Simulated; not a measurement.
# TiBr (model structure): convergence and level of theory in optics

Aim: to see which settings the spectrum of TiBr (model structure) depends on, and what each costs. The structure is a model built here, which may or may not match a known phase.

Calculated with an electronic-structure code; DFT, PBE, plane-wave PAW, default files, scalar-relativistic, independent-particle optical response without local fields.

## Step 1: Set-up

The cell holds 4 atoms: 2 Br and 2 Ti. Its edges and angles: a = 5.850 Å, b = 3.370 Å, c = 35.444 Å, α = 90.0°, β = 90.0°, γ = 150.0°. All Zr replaced by Ti in a single layer of ZrBr. Vacuum lies along c. The height across the vacuum is the one that the program set for its solve, not the one typed.

## Step 2: Relaxation

Spectra hang on bond lengths, so the cell is first brought to its minimum.

This step: DFT, PBE, plane-wave PAW, default files, scalar-relativistic, relaxation.

Input file input.yaml:

```yaml
crystal:
  lattice:
    - [5.84969045, 0.0, 0.0]
    - [-2.91817661, 1.68479245, 0.0]
    - [0.0, 0.0, 22.10122998]
  atoms:
    - { symbol: Br, position: [0.33409926, 0.00229779, 0.63171261] }
    - { symbol: Br, position: [0.33148864, 0.99446593, 0.36828739] }
    - { symbol: Ti, position: [0.0, 0.0, 0.55036301] }
    - { symbol: Ti, position: [0.66558791, 0.99676372, 0.44963699] }
  periodic: [true, true, false]
kpoints:
  mp_grid: { grid: [15, 15, 1] }
scf:
  occupations: { method: fermi_dirac, width: 0.05 }
hamiltonian:
  xc: pbe
  pseudopotentials: { kind: paw }
output:
  forces: true
  stress: true
relax:
  f_tol: 0.02
  max_steps: 50
  cell: {}
```

Command:

```bash
> dft run input.yaml --threads 4 --pin off --max-ram 8192MiB --backend cpu --events-out ev --progress --plain --runs-dir out
```

Numbers of over 12 decimals in the logs are rounded to 6 here.

What it wrote:

```text
[...]
cell:  # Å, volume = 344.3158 Å³
    - [5.801573, -0.010445, 0]
    - [-2.897181, 1.679650, 0]
    - [0, 0, 35.444043]
  atoms:
    - { symbol: Br, position: [0.332847, -0.00145986, 0.390854] }
    - { symbol: Br, position: [0.332741, 0.998224, 0.232699] }
    - { symbol: Ti, position: [-0.000522008, -0.00156602, 0.341251] }
    - { symbol: Ti, position: [0.666110, 0.998330, 0.282302] }
[key lines of the parts left out:]
SCF converged after 6 iterations
Free energy (F): -10569.058454 eV
Fermi energy:    -3.807930 eV
P = ½ c Tr σ = 0.0041 N/m
```

Elapsed: 29 s, on 4 threads of Intel Xeon 6975P-C (Granite Rapids), shared host; peak memory 1.2 GiB.

With the open boundary the program solves in a cell lengthened to 35.4 Å along the normal; volumes below are of that cell.

The steps of the relaxation:

| step | energy less that of the first step (eV) | largest force component (eV/Å) | volume (Å³) |
| --- | --- | --- | --- |
| 1 | 0.0000 | 0.5226 | 349.32 |
| 2 | 0.1568 | 2.4593 | 345.23 |
| 3 | -0.0870 | 0.2959 | 345.56 |
| 4 | -0.0930 | 0.0353 | 343.76 |
| 5 | -0.0933 | 0.0049 | 344.32 |
| 6* | -0.0932 | 0.0049 | 344.32 |

Relaxation steps marked * repeat the geometry before them on a plane-wave basis chosen anew for their cell, so energy and pressure can jump there. Relaxation step 2 was tried and not accepted.

Forces are held to the 4 operations that the run works with; a distortion that breaks them can't arise in this run.

| cell as run | before | after | change |
| --- | --- | --- | --- |
| a (Å) | 5.850 | 5.802 | -0.8 % |
| b (Å) | 3.370 | 3.349 | -0.6 % |

The atoms that moved most (Å, along periodic axes as changes of fractional coordinates times the final cell, across vacuum about the mean position):

| atom | dx | dy | dz | length |
| --- | --- | --- | --- | --- |
| Br1 | 0.004 | -0.006 | -0.108 | 0.108 |
| Br2 | -0.004 | 0.006 | 0.108 | 0.108 |
| Ti4 | -0.002 | 0.003 | 0.068 | 0.068 |
| Ti3 | 0.002 | -0.003 | -0.068 | 0.068 |

The relaxation ends with a largest force component of 0.0049 eV/Å.

## Step 3: Spectrum

The spectrum is a sum over vertical transitions between filled and empty bands at the fixed density, so many empty bands are needed.

This step: DFT, PBE, plane-wave PAW, default files, scalar-relativistic, independent-particle optical response without local fields.

Input file input.yaml:

```yaml
crystal:
  lattice:
    - [5.8015727569, -0.0104449316, 0.0]
    - [-2.8971809034, 1.6796499046, 0.0]
    - [0.0, 0.0, 20.61]
  atoms:
    - { symbol: Br, position: [0.3328467138, -0.0014598561, 0.6359941202] }
    - { symbol: Br, position: [0.3327411912, 0.9982235761, 0.3640058798] }
    - { symbol: Ti, position: [-0.0005220075, -0.0015660201, 0.5506887228] }
    - { symbol: Ti, position: [0.6661099125, 0.9983297401, 0.4493112772] }
kpoints:
  mp_grid: { grid: [21, 21, 1] }
scf:
  occupations: { method: fermi_dirac, width: 0.05 }
hamiltonian:
  xc: pbe
  pseudopotentials: { kind: paw }
output:
  optics:
    e_range: [0, 15]
    de: 0.05
    sigma: 0.15
    drude_damping: 0.05
    nscf_kmesh: { grid: [36, 36, 1] }
    bands: { spectra_wanted_up_to: 15 }
```

What it wrote:

```text
[...]
Crystal: 4 atoms, lattice volume = 200.213 Å³
Basis set: ecut = 420 eV, 3993 PW (Γ)
Bands: 23, of which v1, the nominal top of the filled ones, is band 19 counted from 1 (18 counted from 0)
[...]
k-points: 121 of 441
[...]
SCF 1 converged in 10 iterations: F = -10569.058528 eV  dr2 = 7.29e-12
[...]
SCF converged after 10 iterations
Free energy (F): -10569.058528 eV
[...]
Fermi energy:    1.963354 eV
[...]
(head of the table of spectra)
# intraband_term = drude
# n_periodic_directions = 2
# eps1_interband_at_0(xx yy zz xy xz yz) = 23.571415 23.692882 6.054588 -0.104240 0.000246 -0.000428
# eps1_interband_at_0_completed(xx yy zz) = 23.587234 23.708701 6.068529
# k_sum = mesh_cells
# eps2_relative_error = 0.0002
# drude_weight_relative_error = 0.0058
# eps1_interband_at_0_relative_error = 0.0164
# f_sum_interband_n_eff(xx yy zz) = 27.524006 27.524484 27.847501
# f_sum_interband_n_eff_momentum_only(xx yy zz) = 23.527542 23.527820 23.754879
# fermi_ev = 1.963470
# fermi_mp_grid = 36 36 1
# fermi_mp_shift = 0 0 0
# occupation_method = fermi_dirac
# smearing_width_ev = 5e-2
# drude_damping_ev = 5e-2
# drude_plasma_energy_squared_ev2(xx yy zz xy xz yz) = 0.326103 0.324411 0.000000 0.001452 0.000000 0.000000
# drude_plasma_energy_ev(xx yy zz) = 0.571054 0.569571 0.000000
# f_sum_intraband_n_eff(xx yy zz) = 0.047351 0.047106 0.000000
# f_sum_n_eff(xx yy zz) = 27.571357 27.571590 27.847501 of n_electrons = 38.000000
```

Wall time 2.1 min (4 threads); peak memory 5.1 GiB; 6.9 min of CPU time.

This run has no spin polarisation, although Ti can carry a moment.

Numbers from this step:

| Quantity | Value |
| --- | --- |
| strongest absorbance peak | 10.61 eV |
| peak absorbance | 19.72 % |
| bands summed | 80 |
| spectra valid up to | 22.02 eV |
| program's estimate of the k-sum error in Im epsilon | 0.02 % |
| electrons in the f-sum | 27.57 |

The absorbance of the free sheet has structure finer than the step of the table below, so its rows give means over 0.5 eV, whole bins alone (the curve runs from 0.3 to 15 eV). Peaks (eV: height): E ∥ x 2.20: 18.2, 3.55: 11.4, 4.10: 18.8, 9.10: 18.2, 10.60: 19.7, 11.40: 17.6, 12.75: 15.6; E ∥ y 2.20: 18.2, 3.55: 11.4, 4.10: 18.8, 9.10: 18.2, 10.60: 19.7, 11.40: 17.6, 12.75: 15.6.

Absorbance of the free sheet against photon energy; means over each step:

| photon energy (eV) | E ∥ x (%) | E ∥ y (%) |
| --- | --- | --- |
| 1.0 | 4.03 | 4.03 |
| 1.5 | 5.83 | 5.83 |
| 2.0 | 14.9 | 14.9 |
| 2.5 | 10.2 | 10.2 |
| 3.0 | 10.4 | 10.4 |
| 3.5 | 10.3 | 10.3 |
| 4.0 | 14.9 | 14.9 |
| 4.5 | 10.5 | 10.5 |
| 5.0 | 9.03 | 9.03 |
| 5.5 | 8.83 | 8.83 |
| 6.0 | 7.20 | 7.20 |
| 6.5 | 8.34 | 8.33 |
| 7.0 | 8.26 | 8.26 |
| 7.5 | 7.58 | 7.58 |
| 8.0 | 8.11 | 8.11 |
| 8.5 | 11.4 | 11.4 |
| 9.0 | 16.6 | 16.6 |
| 9.5 | 14.6 | 14.6 |
| 10.0 | 17.5 | 17.5 |
| 10.5 | 19.1 | 19.1 |
| 11.0 | 15.6 | 15.7 |
| 11.5 | 15.9 | 15.9 |
| 12.0 | 12.5 | 12.5 |
| 12.5 | 14.2 | 14.2 |
| 13.0 | 14.5 | 14.5 |
| 13.5 | 12.1 | 12.1 |
| 14.0 | 9.93 | 9.93 |
| 14.5 | 8.52 | 8.52 |

## Step 4: Functional PBEsol

Another local or semilocal functional on the same cell shows how much of the result is the choice of functional.

This step: DFT, PBEsol, plane-wave PAW, default files, scalar-relativistic, independent-particle optical response without local fields.

Changes to input.yaml since step 3:

```diff
@@ -15,3 +15,3 @@
 hamiltonian:
-  xc: pbe
+  xc: pbesol
   pseudopotentials: { kind: paw }
```

What it wrote:

```text
[...]
Crystal: 4 atoms, lattice volume = 200.213 Å³
Basis set: ecut = 420 eV, 3993 PW (Γ)
Bands: 23, of which v1, the nominal top of the filled ones, is band 19 counted from 1 (18 counted from 0)
[...]
k-points: 121 of 441
[...]
SCF 1 converged in 11 iterations: F = -10424.241255 eV  dr2 = 1.10e-12
[...]
SCF converged after 11 iterations
Free energy (F): -10424.241255 eV
[...]
Fermi energy:    1.885578 eV
[...]
(head of the table of spectra)
# intraband_term = drude
# n_periodic_directions = 2
[...]
# eps1_interband_at_0_completed(xx yy zz) = 23.592003 23.713216 6.085146
# k_sum = mesh_cells
# eps2_relative_error = 0.0002
# drude_weight_relative_error = 0.0058
# eps1_interband_at_0_relative_error = 0.0164
# f_sum_interband_n_eff(xx yy zz) = 27.533900 27.534408 27.860858
# f_sum_interband_n_eff_momentum_only(xx yy zz) = 23.557902 23.558186 23.794383
# fermi_ev = 1.885691
# fermi_mp_grid = 36 36 1
# fermi_mp_shift = 0 0 0
# occupation_method = fermi_dirac
# smearing_width_ev = 5e-2
# drude_damping_ev = 5e-2
[...]
# drude_plasma_energy_ev(xx yy zz) = 0.571251 0.569772 0.000000
# f_sum_intraband_n_eff(xx yy zz) = 0.047384 0.047139 0.000000
# f_sum_n_eff(xx yy zz) = 27.581284 27.581547 27.860858 of n_electrons = 38.000000
```

Wall time 2.2 min (4 threads); peak memory 5 GiB; 7.1 min of CPU time.

This step gave:

- strongest absorbance peak: 10.63 eV
- peak absorbance: 19.89 %
- spectra valid up to: 22.07 eV
- electrons in the f-sum: 27.58

The absorbance of the free sheet, E ∥ x has structure finer than the step of the table below, so its rows give means over 0.5 eV, whole bins alone (the curve runs from 0.3 to 15 eV). Peaks (eV: height): base run 2.20: 18.2, 3.55: 11.4, 4.10: 18.8, 9.10: 18.2, 10.60: 19.7, 11.40: 17.6, 12.75: 15.6; functional PBEsol 2.20: 18.5, 4.10: 18.8, 6.80: 10.1, 9.05: 18.4, 10.65: 19.9, 11.35: 17.3, 12.65: 15.7.

The runs together, line E ∥ x. The absorbance of the free sheet, E ∥ x by photon energy; means over each step:

| photon energy (eV) | base run (%) | functional PBEsol (%) |
| --- | --- | --- |
| 1.0 | 4.03 | 4.06 |
| 1.5 | 5.83 | 5.86 |
| 2.0 | 14.9 | 14.9 |
| 2.5 | 10.2 | 10.3 |
| 3.0 | 10.4 | 10.5 |
| 3.5 | 10.3 | 10.5 |
| 4.0 | 14.9 | 15.3 |
| 4.5 | 10.5 | 10.5 |
| 5.0 | 9.03 | 9.11 |
| 5.5 | 8.83 | 8.89 |
| 6.0 | 7.20 | 7.39 |
| 6.5 | 8.34 | 8.63 |
| 7.0 | 8.26 | 8.44 |
| 7.5 | 7.58 | 7.98 |
| 8.0 | 8.11 | 8.18 |
| 8.5 | 11.4 | 12.4 |
| 9.0 | 16.6 | 17.4 |
| 9.5 | 14.6 | 14.5 |
| 10.0 | 17.5 | 17.8 |
| 10.5 | 19.1 | 18.6 |
| 11.0 | 15.6 | 15.7 |
| 11.5 | 15.9 | 15.3 |
| 12.0 | 12.5 | 12.2 |
| 12.5 | 14.2 | 14.5 |
| 13.0 | 14.5 | 13.7 |
| 13.5 | 12.1 | 11.8 |
| 14.0 | 9.93 | 9.74 |
| 14.5 | 8.52 | 8.26 |

The strongest peak stays at 10.6 eV, at about the same cost.

## Step 5: Summary of results

```
strongest absorbance peak : 10.6 eV
peak absorbance           : 19.7 %
```

**Reading.** In the base run the highest peak of the absorbance, the carriers’ rise at the lowest energies apart, is 19.7 % of normally incident light, at 10.61 eV (E ∥ x, up to 15 eV). The carriers' damping of 0.05 eV is typed, not computed; it shapes the response at the lowest energies. The run has no spin polarisation; magnetic order or correlation, untested here, could change the spectrum. In the base run the cell is 20.6 Å high, and the in-plane polarisability is (ε − 1) times that height over 4π; a run in another cell uses its own height. Bands touch or overlap by little at this level, so the carriers are few and their weight hangs on smearing, mesh and functional. The Fermi-Dirac width of 0.05 eV acts as an electron temperature of 580 K in the carriers' term. Besides steps told in other documents, this task had 1 step that ran out of time; those not told in a step above aren't shown.

[Logs are printed without paths, hosts, clocks, repeated set-up lines and the standing remarks that a program may print on its own settings, such as how far it seeks lower states.]

[Hosts, paths, dates, database ids (printed as entryN), source tags and the programs' standing remarks are cut or masked in the printed files.]
